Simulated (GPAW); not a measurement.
**Optical spectrum of BaTiO3, level by level**

Settings are changed, step by step, from a base run on BaTiO3.

Program: GPAW 26.7.0. Level of theory: DFT, PBE, plane-wave PAW (GPAW data sets), scalar-relativistic, RPA, optical limit. Results are calculated unless marked as measured.

This is a report of a sequence of runs, with most program output left out.

## (1) The structure

The structure is cubic, space group Pm-3m (No. 221). Conventional cell: a = 4.006 Å, b = 4.006 Å, c = 4.006 Å, α = 90.00°, β = 90.00°, γ = 90.00°. Ba has 12 O at 2.83 Å nearest. Nearest to Ti lie 6 O at 2.00 Å. Nearest to O lie 2 Ti at 2.00 Å and 4 Ba at 2.83 Å. Farther neighbours and most contacts between anions are not listed.

Coordinates:

```xyz
5
Lattice="4.0060 0.0000 0.0000 0.0000 4.0060 0.0000 0.0000 0.0000 4.0060" Properties=species:S:1:pos:R:3 pbc="T T T"
Ba    2.0030    2.0030    2.0030
Ti    0.0000    0.0000    0.0000
O     0.0000    0.0000    2.0030
O     0.0000    2.0030    0.0000
O     2.0030    0.0000    0.0000
```

## (2) Bands for the response

At the fixed density, many empty bands are solved on the mesh of the response, since the spectrum sums over them.

This step: DFT, PBE, plane-wave PAW (GPAW data sets), scalar-relativistic, bands at fixed density (GPAW 26.7.0).

Input file nscf.py:

```python
from ase.dft.bandgap import bandgap
from gpaw import GPAW, FermiDirac

calc = GPAW('gs.gpw').fixed_density(kpts={'size': (8, 8, 8), 'gamma': True}, nbands=62, convergence={'bands': 56},
                                    occupations=FermiDirac(0.001), txt='nscf.txt')
print('gap (eV)', bandgap(calc, output=None)[0])
print('direct gap (eV)', bandgap(calc, direct=True, output=None)[0])
print('top band over the Fermi level (eV)', min(calc.get_eigenvalues(kpt=k)[55] for k in range(len(calc.get_ibz_k_points()))) - calc.get_fermi_level())
calc.write('full.gpw', mode='all')
```

The run is started by

```console
OMP_NUM_THREADS=1 python nscf.py
```

Wall time 79 s (1 thread of Arm Neoverse V2, shared host); peak memory 0.26 GiB.

This step gave:

```
gap on the k-mesh      : 1.778 eV
direct gap on the mesh : 1.908 eV
```

## (3) Dielectric function, RPA

Local fields let the induced charge screen the field inside the cell, which as a rule lowers ε, most along directions where the density is uneven.

This step: DFT, PBE, plane-wave PAW (GPAW data sets), scalar-relativistic, RPA, optical limit (GPAW 26.7.0).

Input file df.py:

```python
from gpaw.response.df import DielectricFunction

df = DielectricFunction('full.gpw', frequencies={'type': 'nonlinear', 'domega0': 0.03, 'omega2': 8},
                        ecut=70,
                        eta=0.12,
                        nbands=56,
                        txt='df.txt')
for direction in ['x']:
    df.get_dielectric_function(xc='RPA', direction=direction, filename=f'df_{direction}.csv')
```

The run is started by

```console
OMP_NUM_THREADS=1 python df.py
```

It took 16 s on 1 thread; peak memory 0.46 GiB.

Numbers from this step:

```
electronic dielectric constant ε∞, mean over x, y and z (by symmetry where fewer were run) : 6.073
main peak of Im epsilon, first axis                                                        : 3.999 eV
```

The Im ε, E ∥ x has structure finer than the step of the table below, so its rows give means over 0.25 eV, whole bins alone (the curve runs from 0 to 14.0 eV). Peaks (eV: height): 3.343: 5.36, 3.980: 7.46, 7.210: 4.71, 8.392: 4.65.

Values under the direct gap are tails of Lorentzian lines. Table of Im ε, E ∥ x by photon energy; means over each step:

photon energy (eV), Im ε, E ∥ x and a bar:
```
     0.25       0.01 
     0.50       0.03 
     0.75       0.05 
     1.00       0.07 
     1.25       0.10 
     1.50       0.16 #
     1.75       0.32 #
     2.00       0.71 ###
     2.25       1.02 ####
     2.50       1.80 #######
     2.75       2.60 ###########
     3.00       3.36 ##############
     3.25       4.74 ###################
     3.50       4.52 ###################
     3.75       5.77 ########################
     4.00       7.31 ##############################
     4.25       7.04 #############################
     4.50       5.64 #######################
     4.75       4.10 #################
     5.00       3.86 ################
     5.25       2.92 ############
     5.50       2.64 ###########
     5.75       2.95 ############
     6.00       2.97 ############
     6.25       2.97 ############
     6.50       3.03 ############
     6.75       4.25 #################
     7.00       4.38 ##################
     7.25       4.57 ###################
     7.50       3.88 ################
     7.75       3.76 ###############
     8.00       3.30 ##############
     8.25       4.05 #################
     8.50       4.52 ###################
     8.75       4.44 ##################
     9.00       4.57 ###################
     9.25       4.12 #################
     9.50       3.71 ###############
     9.75       3.92 ################
    10.00       3.77 ###############
    10.25       3.41 ##############
    10.50       3.77 ###############
    10.75       2.82 ############
    11.00       2.53 ##########
    11.25       2.61 ###########
    11.50       2.34 ##########
    11.75       2.19 #########
    12.00       1.78 #######
    12.25       1.48 ######
    12.50       1.25 #####
    12.75       1.01 ####
    13.00       0.87 ####
    13.25       0.82 ###
    13.50       0.70 ###
    13.75       0.70 ###
```

## (4) ALDA kernel with scissors of 2 eV

The adiabatic LDA kernel adds short-range exchange and correlation to the response; in crystals it binds no excitons.

This step: DFT, PBE, plane-wave PAW (GPAW data sets), scalar-relativistic, linear-response TDDFT with the ALDA kernel, optical limit (GPAW 26.7.0).

df.py, as its differences from that of step 3:

```diff
@@ -6,4 +6,5 @@
                         nbands=56,
+                        eshift=2,
                         txt='df.txt')
 for direction in ['x']:
-    df.get_dielectric_function(xc='RPA', direction=direction, filename=f'df_{direction}.csv')
+    df.get_dielectric_function(xc='ALDA', direction=direction, filename=f'df_{direction}.csv')
```

The run is started by

```console
OMP_NUM_THREADS=1 python df.py
```

Elapsed: 21 s, on 1 thread; peak memory 1.2 GiB.

Numbers from this step:

```
electronic dielectric constant ε∞, mean over x, y and z (by symmetry where fewer were run) : 4.854
main peak of Im epsilon, first axis                                                        : 5.998 eV
```

The Im ε has structure finer than the step of the table below, so its rows give means over 0.25 eV, whole bins alone (the curve runs from 0 to 14.0 eV). Peaks (eV: height): base run 3.343: 5.36, 3.980: 7.46, 7.210: 4.71, 8.392: 4.65; ALDA kernel with scissors of 2 eV 5.318: 5.48, 6.021: 7.66, 9.218: 4.78, 10.377: 4.83.

The runs together. The Im ε by photon energy; means over each step:

| photon energy (eV) | base run | ALDA kernel with scissors of 2 eV |
| --- | --- | --- |
| 0.25 | 0.0143 | 0.00406 |
| 0.50 | 0.0296 | 0.00820 |
| 0.75 | 0.0473 | 0.0125 |
| 1.00 | 0.0697 | 0.0171 |
| 1.25 | 0.101 | 0.0221 |
| 1.50 | 0.156 | 0.0277 |
| 1.75 | 0.315 | 0.0341 |
| 2.00 | 0.706 | 0.0415 |
| 2.25 | 1.02 | 0.0505 |
| 2.50 | 1.80 | 0.0616 |
| 2.75 | 2.60 | 0.0761 |
| 3.00 | 3.36 | 0.0959 |
| 3.25 | 4.74 | 0.126 |
| 3.50 | 4.52 | 0.180 |
| 3.75 | 5.77 | 0.342 |
| 4.00 | 7.31 | 0.733 |
| 4.25 | 7.04 | 1.06 |
| 4.50 | 5.64 | 1.86 |
| 4.75 | 4.10 | 2.67 |
| 5.00 | 3.86 | 3.45 |
| 5.25 | 2.92 | 4.87 |
| 5.50 | 2.64 | 4.67 |
| 5.75 | 2.95 | 5.99 |
| 6.00 | 2.97 | 7.53 |
| 6.25 | 2.97 | 7.22 |
| 6.50 | 3.03 | 5.71 |
| 6.75 | 4.25 | 4.17 |
| 7.00 | 4.38 | 3.88 |
| 7.25 | 4.57 | 2.95 |
| 7.50 | 3.88 | 2.66 |
| 7.75 | 3.76 | 2.95 |
| 8.00 | 3.30 | 3.01 |
| 8.25 | 4.05 | 3.00 |
| 8.50 | 4.52 | 3.11 |
| 8.75 | 4.44 | 4.34 |
| 9.00 | 4.57 | 4.47 |
| 9.25 | 4.12 | 4.64 |
| 9.50 | 3.71 | 3.98 |
| 9.75 | 3.92 | 3.85 |
| 10.00 | 3.77 | 3.43 |
| 10.25 | 3.41 | 4.23 |
| 10.50 | 3.77 | 4.64 |
| 10.75 | 2.82 | 4.51 |
| 11.00 | 2.53 | 4.60 |
| 11.25 | 2.61 | 4.13 |
| 11.50 | 2.34 | 3.75 |
| 11.75 | 2.19 | 3.99 |
| 12.00 | 1.78 | 3.79 |
| 12.25 | 1.48 | 3.46 |
| 12.50 | 1.25 | 3.72 |
| 12.75 | 1.01 | 2.77 |
| 13.00 | 0.871 | 2.53 |
| 13.25 | 0.818 | 2.56 |
| 13.50 | 0.700 | 2.28 |
| 13.75 | 0.705 | 2.09 |

ε∞ goes from 6.07 to 4.85 and the main peak goes from 4.00 to 6.00 eV, at about the same cost with the bands' step included (this step alone took 21 s, against 16 s). Kernel and scissors change together here, so their effects are mixed.

## (5) What came out

* electronic dielectric constant ε∞, mean over x, y and z (by symmetry where fewer were run) (RPA): 6.07
* main peak of Im epsilon, first axis: 4.00 eV

In words: ε∞ moves in “ALDA kernel with scissors of 2 eV” (-20 %). On the mesh the gap is 1.78 eV and the least direct gap 1.91 eV, so on this mesh the band edges lie at different points. In the base spectrum excitons and phonon-assisted transitions are missing; PBE gaps are as a rule too small, which pulls the onset down and ε∞ up. Spin-orbit coupling is left out although heavy atoms are present. The sum runs over mesh points, so small or evenly spaced maxima can still be ripples of the mesh. In this version of GPAW the matrix elements of the optical limit are incomplete, which can lower ε − 1 by up to a tenth where first-row anions or d states rule, and shift it by more in d metals.

[Machine, clock and banner lines and Python warnings are left out of the logs.]

[Logs are printed without paths, hosts, clocks, repeated set-up lines and the standing remarks that a program may print on its own settings, such as how far it seeks lower states.]

[Hosts, paths, dates, database ids (printed as entryN), source tags and the programs' standing remarks are cut or masked in the printed files.]
